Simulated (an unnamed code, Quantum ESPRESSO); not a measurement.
# TbAl (Pm-3m): what a setting does to the phonons, part 3 of 4

Which settings are enough for the phonons of TbAl (Pm-3m)?

Quantum ESPRESSO 7.5; DFT PBEsol, scalar-relativistic, plane waves, PseudoDojo norm-conserving, 4f in core pseudopotentials.

So far. Step 14 (Linear response at Γ, degauss 0.02 Ry): The highest optical mode lies at 227.2 cm⁻¹, +0.6 from the run before.

## (18) Linear response at Γ, degauss 0.08 Ry

It starts from a fresh copy of the ground state of step 17.

The input, ph.in:

```
phonons
 &inputph
    prefix='x',
    outdir='./tmp',
    fildyn='s.dyn',
    tr2_ph=1.0d-18,
    alpha_mix(1)=0.4,
    nmix_ph=8,
 /
0.000000000 0.000000000 0.000000000
```

Started as:

```console
OMP_NUM_THREADS=1 mpirun -n 4 ph.x -nk 4 -in ph.in > ph.out
```

The log of the run:

```text
[banners, grids, parts of the stress and lines that vanish by symmetry left out]
[banner, memory and clock lines left out]
Program PHONON v.7.5

[...]
Exchange-correlation= PBESOL
                           (   1   4  10   8   0   0   0)
[...]
kinetic-energy cut-off    =      42.0000  Ry
     charge density cut-off    =     168.0000  Ry
     convergence threshold     =      1.0E-18
[...]
Exchange-correlation= PBESOL
                           (   1   4  10   8   0   0   0)
[...]
q = (   0.0000000   0.0000000   0.0000000 )
     49 Sym.Ops. (with q -> -q+G )
     G cutoff =  192.4745  (  11075 G-vectors)     FFT grid: ( 27, 27, 27)
     number of k points=    35  Marzari-Vanderbilt smearing, width (Ry)=  0.0800
[...]
Mode symmetry, O_h (m-3m)  point group:
[...]
Representation #   1 modes #   1   2   3
[...]
End of self-consistent calculation
     Convergence has been achieved
     Representation #   2 modes #   4   5   6
[...]
End of self-consistent calculation
     Convergence has been achieved
[...]
q = (    0.000000000   0.000000000   0.000000000 )
[...]
freq (    1) =      -0.035915 [THz] =      -1.198008 [cm-1]
     freq (    2) =      -0.035915 [THz] =      -1.198008 [cm-1]
     freq (    3) =      -0.035915 [THz] =      -1.198008 [cm-1]
     freq (    4) =       6.893496 [THz] =     229.942287 [cm-1]
     freq (    5) =       6.893496 [THz] =     229.942287 [cm-1]
     freq (    6) =       6.893496 [THz] =     229.942287 [cm-1]
[...]
Mode symmetry, O_h (m-3m)  point group:
     freq (   1-   3) =         -1.2  [cm-1]   --> T_1u G_15  G_4- I
     freq (   4-   6) =        229.9  [cm-1]   --> T_1u G_15  G_4- I
```

## (19) The series together: degauss

No sum rule. Series, by row:

```csv
degauss (Ry),mode 1 (cm⁻¹),mode 2 (cm⁻¹),mode 3 (cm⁻¹),mode 4 (cm⁻¹),mode 5 (cm⁻¹),mode 6 (cm⁻¹),pressure (GPa)
0.003,-1.26,-1.26,-1.26,226.2,226.2,226.2,-0.21
0.006,-1.29,-1.29,-1.29,226.4,226.4,226.4,-0.19
0.01,-1.29,-1.29,-1.29,226.5,226.5,226.5,-0.18
0.02,-1.3,-1.3,-1.3,227.2,227.2,227.2,-0.13
0.04,-1.19,-1.19,-1.19,227.8,227.8,227.8,-0.05
0.08,-1.2,-1.2,-1.2,229.9,229.9,229.9,0.44
```

Shifts of the modes along the series. The frequency less that of the narrowest smearing, optical mode 1 by degauss:

```csv
degauss (Ry),"frequency less that of the narrowest smearing, optical mode 1 (cm⁻¹)"
0.0030,0
0.0060,0.18
0.0100,0.31
0.0200,0.94
0.0400,1.61
0.0800,3.72
```

The optical modes lie up to 3.7 cm⁻¹ from the reference run of the series, and 0.18 cm⁻¹ in the run next to it. These are the frequencies of ph.x before the sum rule.

## (20) Ground state, volume × 0.94

The input, scf.in:

```
 &control
    calculation='scf',
    prefix='x',
    outdir='./tmp',
    pseudo_dir='./pseudo',
    tprnfor=.true.,
    tstress=.true.,
 /
 &system
    ibrav=1,
    celldm(1)=6.5880123,
    nat=2,
    ntyp=2,
    ecutwfc=42.0,
    input_dft='pbesol',
    occupations='smearing',
    smearing='mv',
    degauss=0.02,
 /
 &electrons
    conv_thr=1.0d-12,
    mixing_beta=0.7,
    electron_maxstep=100,
 /
ATOMIC_SPECIES
 Tb    158.9254  Tb.upf
 Al     26.9815  Al.upf
ATOMIC_POSITIONS crystal
 Tb     0.500000000   0.500000000   0.500000000
 Al     0.000000000   0.000000000   0.000000000
K_POINTS automatic
 8 8 8 0 0 0
```

Started as:

```console
OMP_NUM_THREADS=1 mpirun -n 4 pw.x -nk 4 -in scf.in > scf.out
```

The log of the run:

```text
[banners, grids, parts of the stress and lines that vanish by symmetry left out]
[banner, memory and clock lines left out]
Program PWSCF v.7.5

[...]
Exchange-correlation= PBESOL
                           (   1   4  10   8   0   0   0)
[...]
kinetic-energy cutoff     =      42.0000  Ry
     charge density cutoff     =     168.0000  Ry
     scf convergence threshold =      1.0E-12
[...]
Exchange-correlation= PBESOL
                           (   1   4  10   8   0   0   0)
[...]
48 Sym. Ops., with inversion, found
[...]
number of k points=    35  Marzari-Vanderbilt smearing, width (Ry)=  0.0200
[...]
End of self-consistent calculation
[...]
the Fermi energy is    10.9318 ev
!    total energy              =     -89.79671433 Ry
[...]
convergence has been achieved in  10 iterations
[...]
atom    1 type  1   force =     0.00000000    0.00000000    0.00000000
     atom    2 type  2   force =     0.00000000    0.00000000    0.00000000
     Total force =     0.000000     Total SCF correction =     0.000000
[...]
total   stress  (Ry/bohr**3)                   (kbar)     P=       46.94
[...]
XML data file, charge density, pseudopotentials, collected wavefunctions
```

Read from the output:

```
volume per atom : 21.19 Å³
pressure        : 4.694 GPa
```

## (21) Zone-centre response, volume × 0.94

Bonds stiffen under compression, so frequencies follow the volume; the atoms are not relaxed anew.

It starts from a fresh copy of the ground state of step 20.

ph.in is that of step 18.

Started as:

```console
OMP_NUM_THREADS=1 mpirun -n 4 ph.x -nk 4 -in ph.in > ph.out
```

The log of the run:

```text
[banners, grids, parts of the stress and lines that vanish by symmetry left out]
[banner, memory and clock lines left out]
Program PHONON v.7.5

[...]
Exchange-correlation= PBESOL
                           (   1   4  10   8   0   0   0)
[...]
kinetic-energy cut-off    =      42.0000  Ry
     charge density cut-off    =     168.0000  Ry
     convergence threshold     =      1.0E-18
[...]
Exchange-correlation= PBESOL
                           (   1   4  10   8   0   0   0)
[...]
q = (   0.0000000   0.0000000   0.0000000 )
     49 Sym.Ops. (with q -> -q+G )
     G cutoff =  184.6964  (  10443 G-vectors)     FFT grid: ( 27, 27, 27)
     number of k points=    35  Marzari-Vanderbilt smearing, width (Ry)=  0.0200
[...]
Mode symmetry, O_h (m-3m)  point group:
[...]
Representation #   1 modes #   1   2   3
[...]
End of self-consistent calculation
     Convergence has been achieved
     Representation #   2 modes #   4   5   6
[...]
End of self-consistent calculation
     Convergence has been achieved
[...]
q = (    0.000000000   0.000000000   0.000000000 )
[...]
freq (    1) =      -0.037970 [THz] =      -1.266554 [cm-1]
     freq (    2) =      -0.037970 [THz] =      -1.266554 [cm-1]
     freq (    3) =      -0.037970 [THz] =      -1.266554 [cm-1]
     freq (    4) =       7.525109 [THz] =     251.010621 [cm-1]
     freq (    5) =       7.525109 [THz] =     251.010621 [cm-1]
     freq (    6) =       7.525109 [THz] =     251.010621 [cm-1]
[...]
Mode symmetry, O_h (m-3m)  point group:
     freq (   1-   3) =         -1.3  [cm-1]   --> T_1u G_15  G_4- I
     freq (   4-   6) =        251.0  [cm-1]   --> T_1u G_15  G_4- I
```

This step gave:

| Quantity | Value |
| --- | --- |
| largest acoustic frequency at the zone centre before the sum rule | -1.27 cm⁻¹ |
| highest optical zone-centre mode (no LO-TO term) | 251.0 cm⁻¹ |
| lowest optical zone-centre mode | 251.0 cm⁻¹ |

Optical modes; normalised displacements of the dynamical-matrix file. Modes at Γ, with each element's share of the kinetic energy:

```
mode  frequency (cm⁻¹)  symmetry  Tb %  Al %
   1             251.0       T1u    15    85
   2             251.0       T1u    15    85
   3             251.0       T1u    15    85
```

The highest optical mode lies at 251.0 cm⁻¹.

## (22) Self-consistent run for the response, volume × 0.97

scf.in: that of step 20 with these lines changed.

```diff
@@ -10,3 +10,3 @@
     ibrav=1,
-    celldm(1)=6.5880123,
+    celldm(1)=6.65736489,
     nat=2,
```

Started as:

```console
OMP_NUM_THREADS=1 mpirun -n 4 pw.x -nk 4 -in scf.in > scf.out
```

The log of the run:

```text
[banners, grids, parts of the stress and lines that vanish by symmetry left out]
[banner, memory and clock lines left out]
Program PWSCF v.7.5

[...]
Exchange-correlation= PBESOL
                           (   1   4  10   8   0   0   0)
[...]
kinetic-energy cutoff     =      42.0000  Ry
     charge density cutoff     =     168.0000  Ry
     scf convergence threshold =      1.0E-12
[...]
Exchange-correlation= PBESOL
                           (   1   4  10   8   0   0   0)
[...]
48 Sym. Ops., with inversion, found
[...]
number of k points=    35  Marzari-Vanderbilt smearing, width (Ry)=  0.0200
[...]
End of self-consistent calculation
[...]
the Fermi energy is    10.5510 ev
!    total energy              =     -89.79910518 Ry
[...]
convergence has been achieved in   9 iterations
[...]
atom    1 type  1   force =     0.00000000    0.00000000    0.00000000
     atom    2 type  2   force =     0.00000000    0.00000000    0.00000000
     Total force =     0.000000     Total SCF correction =     0.000000
[...]
total   stress  (Ry/bohr**3)                   (kbar)     P=       21.16
[...]
XML data file, charge density, pseudopotentials, collected wavefunctions
```

Read from the output:

```yaml
volume_per_atom: 21.86 Å³
pressure: 2.116 GPa
```

## (23) Zone-centre response, volume × 0.97

It starts from a fresh copy of the ground state of step 22.

ph.in is that of step 21.

Started as:

```console
OMP_NUM_THREADS=1 mpirun -n 4 ph.x -nk 4 -in ph.in > ph.out
```

The log of the run:

```text
[banners, grids, parts of the stress and lines that vanish by symmetry left out]
[banner, memory and clock lines left out]
Program PHONON v.7.5

[...]
Exchange-correlation= PBESOL
                           (   1   4  10   8   0   0   0)
[...]
kinetic-energy cut-off    =      42.0000  Ry
     charge density cut-off    =     168.0000  Ry
     convergence threshold     =      1.0E-18
[...]
Exchange-correlation= PBESOL
                           (   1   4  10   8   0   0   0)
[...]
q = (   0.0000000   0.0000000   0.0000000 )
     49 Sym.Ops. (with q -> -q+G )
     G cutoff =  188.6055  (  10827 G-vectors)     FFT grid: ( 27, 27, 27)
     number of k points=    35  Marzari-Vanderbilt smearing, width (Ry)=  0.0200
[...]
Mode symmetry, O_h (m-3m)  point group:
[...]
Representation #   1 modes #   1   2   3
[...]
End of self-consistent calculation
     Convergence has been achieved
     Representation #   2 modes #   4   5   6
[...]
End of self-consistent calculation
     Convergence has been achieved
[...]
q = (    0.000000000   0.000000000   0.000000000 )
[...]
freq (    1) =      -0.039574 [THz] =      -1.320051 [cm-1]
     freq (    2) =      -0.039574 [THz] =      -1.320051 [cm-1]
     freq (    3) =      -0.039574 [THz] =      -1.320051 [cm-1]
     freq (    4) =       7.162782 [THz] =     238.924696 [cm-1]
     freq (    5) =       7.162782 [THz] =     238.924696 [cm-1]
     freq (    6) =       7.162782 [THz] =     238.924696 [cm-1]
[...]
Mode symmetry, O_h (m-3m)  point group:
     freq (   1-   3) =         -1.3  [cm-1]   --> T_1u G_15  G_4- I
     freq (   4-   6) =        238.9  [cm-1]   --> T_1u G_15  G_4- I
```

Numbers from this step:

```
largest acoustic frequency at the zone centre before the sum rule : -1.32 cm⁻¹
highest optical zone-centre mode (no LO-TO term)                  : 238.9 cm⁻¹
lowest optical zone-centre mode                                   : 238.9 cm⁻¹
```

Optical modes; normalised displacements of the dynamical-matrix file. Modes at Γ, with each element's share of the kinetic energy:

| mode | frequency (cm⁻¹) | symmetry | Tb % | Al % |
| --- | --- | --- | --- | --- |
| 1 | 238.9 | T1u | 15 | 85 |
| 2 | 238.9 | T1u | 15 | 85 |
| 3 | 238.9 | T1u | 15 | 85 |

The highest optical mode lies at 238.9 cm⁻¹, -12.1 from the run before.

## (24) Zone-centre response, volume × 1

It starts from a fresh copy of the ground state of step 13.

ph.in is that of step 23.

The log of the run:

```text
[banners, grids, parts of the stress and lines that vanish by symmetry left out]
[banner, memory and clock lines left out]
Program PHONON v.7.5

[...]
Exchange-correlation= PBESOL
                           (   1   4  10   8   0   0   0)
[...]
kinetic-energy cut-off    =      42.0000  Ry
     charge density cut-off    =     168.0000  Ry
     convergence threshold     =      1.0E-18
[...]
Exchange-correlation= PBESOL
                           (   1   4  10   8   0   0   0)
[...]
q = (   0.0000000   0.0000000   0.0000000 )
     49 Sym.Ops. (with q -> -q+G )
     G cutoff =  192.4745  (  11075 G-vectors)     FFT grid: ( 27, 27, 27)
     number of k points=    35  Marzari-Vanderbilt smearing, width (Ry)=  0.0200
[...]
Mode symmetry, O_h (m-3m)  point group:
[...]
Representation #   1 modes #   1   2   3
[...]
End of self-consistent calculation
     Convergence has been achieved
     Representation #   2 modes #   4   5   6
[...]
End of self-consistent calculation
     Convergence has been achieved
[...]
q = (    0.000000000   0.000000000   0.000000000 )
[...]
freq (    1) =      -0.038964 [THz] =      -1.299712 [cm-1]
     freq (    2) =      -0.038964 [THz] =      -1.299712 [cm-1]
     freq (    3) =      -0.038964 [THz] =      -1.299712 [cm-1]
     freq (    4) =       6.810055 [THz] =     227.158981 [cm-1]
     freq (    5) =       6.810055 [THz] =     227.158981 [cm-1]
     freq (    6) =       6.810055 [THz] =     227.158981 [cm-1]
[...]
Mode symmetry, O_h (m-3m)  point group:
     freq (   1-   3) =         -1.3  [cm-1]   --> T_1u G_15  G_4- I
     freq (   4-   6) =        227.2  [cm-1]   --> T_1u G_15  G_4- I
```

Numbers from this step:

* largest acoustic frequency at the zone centre before the sum rule: -1.3 cm⁻¹
* highest optical zone-centre mode (no LO-TO term): 227.2 cm⁻¹
* lowest optical zone-centre mode: 227.2 cm⁻¹

Optical modes; normalised displacements of the dynamical-matrix file. Modes at Γ, with each element's share of the kinetic energy:

```
mode  frequency (cm⁻¹)  symmetry  Tb %  Al %
   1             227.2       T1u    15    85
   2             227.2       T1u    15    85
   3             227.2       T1u    15    85
```

The highest optical mode lies at 227.2 cm⁻¹, -11.8 from the run before.

## (25) Ground state, volume × 1.03

scf.in: that of step 22 with these lines changed.

```diff
@@ -10,3 +10,3 @@
     ibrav=1,
-    celldm(1)=6.65736489,
+    celldm(1)=6.79189336,
     nat=2,
```

Started as:

```console
OMP_NUM_THREADS=1 mpirun -n 4 pw.x -nk 4 -in scf.in > scf.out
```

The log of the run:

```text
[banners, grids, parts of the stress and lines that vanish by symmetry left out]
[banner, memory and clock lines left out]
Program PWSCF v.7.5

[...]
Exchange-correlation= PBESOL
                           (   1   4  10   8   0   0   0)
[...]
kinetic-energy cutoff     =      42.0000  Ry
     charge density cutoff     =     168.0000  Ry
     scf convergence threshold =      1.0E-12
[...]
Exchange-correlation= PBESOL
                           (   1   4  10   8   0   0   0)
[...]
48 Sym. Ops., with inversion, found
[...]
number of k points=    35  Marzari-Vanderbilt smearing, width (Ry)=  0.0200
[...]
End of self-consistent calculation
[...]
the Fermi energy is     9.8508 ev
!    total energy              =     -89.79956510 Ry
[...]
convergence has been achieved in  10 iterations
[...]
atom    1 type  1   force =     0.00000000    0.00000000    0.00000000
     atom    2 type  2   force =     0.00000000    0.00000000    0.00000000
     Total force =     0.000000     Total SCF correction =     0.000000
[...]
total   stress  (Ry/bohr**3)                   (kbar)     P=      -20.73
[...]
XML data file, charge density, pseudopotentials, collected wavefunctions
```

Numbers from this step:

| Item | Value |
| --- | --- |
| volume per atom | 23.21 Å³ |
| pressure | -2.073 GPa |

## (26) Linear response at Γ, volume × 1.03

It starts from a fresh copy of the ground state of step 25.

ph.in is that of step 24.

Started as:

```console
OMP_NUM_THREADS=1 mpirun -n 4 ph.x -nk 4 -in ph.in > ph.out
```

The log of the run:

```text
[banners, grids, parts of the stress and lines that vanish by symmetry left out]
[banner, memory and clock lines left out]
Program PHONON v.7.5

[...]
Exchange-correlation= PBESOL
                           (   1   4  10   8   0   0   0)
[...]
kinetic-energy cut-off    =      42.0000  Ry
     charge density cut-off    =     168.0000  Ry
     convergence threshold     =      1.0E-18
[...]
Exchange-correlation= PBESOL
                           (   1   4  10   8   0   0   0)
[...]
q = (   0.0000000   0.0000000   0.0000000 )
     49 Sym.Ops. (with q -> -q+G )
     G cutoff =  196.3050  (  11513 G-vectors)     FFT grid: ( 30, 30, 30)
     number of k points=    35  Marzari-Vanderbilt smearing, width (Ry)=  0.0200
[...]
Mode symmetry, O_h (m-3m)  point group:
[...]
Representation #   1 modes #   1   2   3
[...]
End of self-consistent calculation
     Convergence has been achieved
     Representation #   2 modes #   4   5   6
[...]
End of self-consistent calculation
     Convergence has been achieved
[...]
q = (    0.000000000   0.000000000   0.000000000 )
[...]
freq (    1) =      -0.136802 [THz] =      -4.563208 [cm-1]
     freq (    2) =      -0.136802 [THz] =      -4.563208 [cm-1]
     freq (    3) =      -0.136802 [THz] =      -4.563208 [cm-1]
     freq (    4) =       6.469333 [THz] =     215.793719 [cm-1]
     freq (    5) =       6.469333 [THz] =     215.793719 [cm-1]
     freq (    6) =       6.469333 [THz] =     215.793719 [cm-1]
[...]
Mode symmetry, O_h (m-3m)  point group:
     freq (   1-   3) =         -4.6  [cm-1]   --> T_1u G_15  G_4- I
     freq (   4-   6) =        215.8  [cm-1]   --> T_1u G_15  G_4- I
```

Numbers from this step:

* largest acoustic frequency at the zone centre before the sum rule: -4.56 cm⁻¹
* highest optical zone-centre mode (no LO-TO term): 215.8 cm⁻¹
* lowest optical zone-centre mode: 215.8 cm⁻¹

Optical modes; normalised displacements of the dynamical-matrix file. Modes at Γ, with each element's share of the kinetic energy:

| mode | frequency (cm⁻¹) | symmetry | Tb % | Al % |
| --- | --- | --- | --- | --- |
| 1 | 215.8 | T1u | 15 | 85 |
| 2 | 215.8 | T1u | 15 | 85 |
| 3 | 215.8 | T1u | 15 | 85 |

The highest optical mode lies at 215.8 cm⁻¹, -11.4 from the run before.

## (27) Ground state, volume × 1.06

scf.in: that of step 25 with these lines changed.

```diff
@@ -10,3 +10,3 @@
     ibrav=1,
-    celldm(1)=6.79189336,
+    celldm(1)=6.85720403,
     nat=2,
```

Started as:

```console
OMP_NUM_THREADS=1 mpirun -n 4 pw.x -nk 4 -in scf.in > scf.out
```

The log of the run:

```text
[banners, grids, parts of the stress and lines that vanish by symmetry left out]
[banner, memory and clock lines left out]
Program PWSCF v.7.5

[...]
Exchange-correlation= PBESOL
                           (   1   4  10   8   0   0   0)
[...]
kinetic-energy cutoff     =      42.0000  Ry
     charge density cutoff     =     168.0000  Ry
     scf convergence threshold =      1.0E-12
[...]
Exchange-correlation= PBESOL
                           (   1   4  10   8   0   0   0)
[...]
48 Sym. Ops., with inversion, found
[...]
number of k points=    35  Marzari-Vanderbilt smearing, width (Ry)=  0.0200
[...]
End of self-consistent calculation
[...]
the Fermi energy is     9.5245 ev
!    total energy              =     -89.79802586 Ry
[...]
convergence has been achieved in  10 iterations
[...]
atom    1 type  1   force =     0.00000000    0.00000000    0.00000000
     atom    2 type  2   force =     0.00000000    0.00000000    0.00000000
     Total force =     0.000000     Total SCF correction =     0.000000
[...]
total   stress  (Ry/bohr**3)                   (kbar)     P=      -37.39
[...]
XML data file, charge density, pseudopotentials, collected wavefunctions
```

Read from the output:

```yaml
volume_per_atom: 23.89 Å³
pressure: -3.739 GPa
```

[end of part 3 of 4]

[Host names and launcher messages were left out of these logs when they were recorded.]

[Logs are printed without paths, hosts, clocks, repeated set-up lines and the standing remarks that a program may print on its own settings, such as how far it seeks lower states.]

[Hosts, paths, dates, database ids (printed as entryN), source tags and the programs' standing remarks are cut or masked in the printed files.]
